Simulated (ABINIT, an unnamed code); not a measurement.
Ca3BiN (Pm-3m), treated twice.

```
Ca Bi N
1.0
     4.88840    0.00000    0.00000
     0.00000    4.88840    0.00000
     0.00000    0.00000    4.88840
Ca Bi N
3 1 1
Direct
  0.00000 0.50000 0.50000
  0.50000 0.00000 0.50000
  0.50000 0.50000 0.00000
  0.00000 0.00000 0.00000
  0.50000 0.50000 0.50000
```

The cell and positions come from the Crystallography Open Database and are kept as given unless a step says otherwise. Spin-orbit coupling is left out unless a run names it.

The first (ABINIT, G0W0 on LDA, norm-conserving files, 2×2×2 mesh, 102 bands, screening to 114.3 eV, Godby-Needs plasmon pole) moved the gap on the mesh from 0.34 eV to 1.17 eV.

**Question.** What gap does the second give (ABINIT, G0W0 on LDA, norm-conserving files, 2×2×2 mesh, 214 bands, screening to 176.9 eV, Godby-Needs plasmon pole)?

1.23 eV, that is +0.06 eV from the first. More bands and a higher cutoff deepen the correlation part, unequally for the two edges.

In the G0W0 run levels were corrected at 1 k point alone, so a gap called «on the mesh» is the least over those, and an edge elsewhere would be missed.

The 2×2×2 mesh is coarse for this cell, which bears on the long-range parts of exchange and screening.

Measured cost of this study's runs, whether or not they are used above (ABINIT, LDA, Ca3BiN, 5 atoms, cutoff 36 Ha), all on 4 MPI ranks of Arm Neoverse V1, shared host:

| run | k-mesh | bands | screening cutoff | frequencies | wall time |
| --- | --- | --- | --- | --- | --- |
| SCF | 4×4×4 | – | – | – | 40 s |
| states at fixed density | 2×2×2 | 234 | – | – | 1.7 min |
| screening | 2×2×2 | 102 | 4.2 Ha | plasmon pole | 22 s |
| G0W0 self-energy | 2×2×2 | 102 | 4.2 Ha | plasmon pole | 6.8 s |
| screening | 2×2×2 | 214 | 6.5 Ha | plasmon pole | 60 s |
| G0W0 self-energy | 2×2×2 | 214 | 6.5 Ha | plasmon pole | 23 s |

Each time is that of one step. Some steps read the files of earlier runs, which need not all be listed here.

[Paths, hosts, dates, memory and timing lines, banners, echoed tables and standing remarks are left out of the program output.]

[Logs are printed without paths, hosts, clocks, repeated set-up lines and the standing remarks that a program may print on its own settings, such as how far it seeks lower states.]

[Runs of the session that timed out or met a known fault of the program may be left out.]

[Hosts, paths, dates, database ids (printed as entryN), source tags and the programs' standing remarks are cut or masked in the printed files.]

[G0W0 gaps are taken among the corrected bands and points alone; a level outside them can change the order at an edge.]

[Where the unnamed code stands beside ABINIT at settings called matched, ABINIT's density can come from a denser mesh and the files from another edition; pairs whose starting gaps differed by over 0.03 eV were left out, so agreement reads better than it is.]
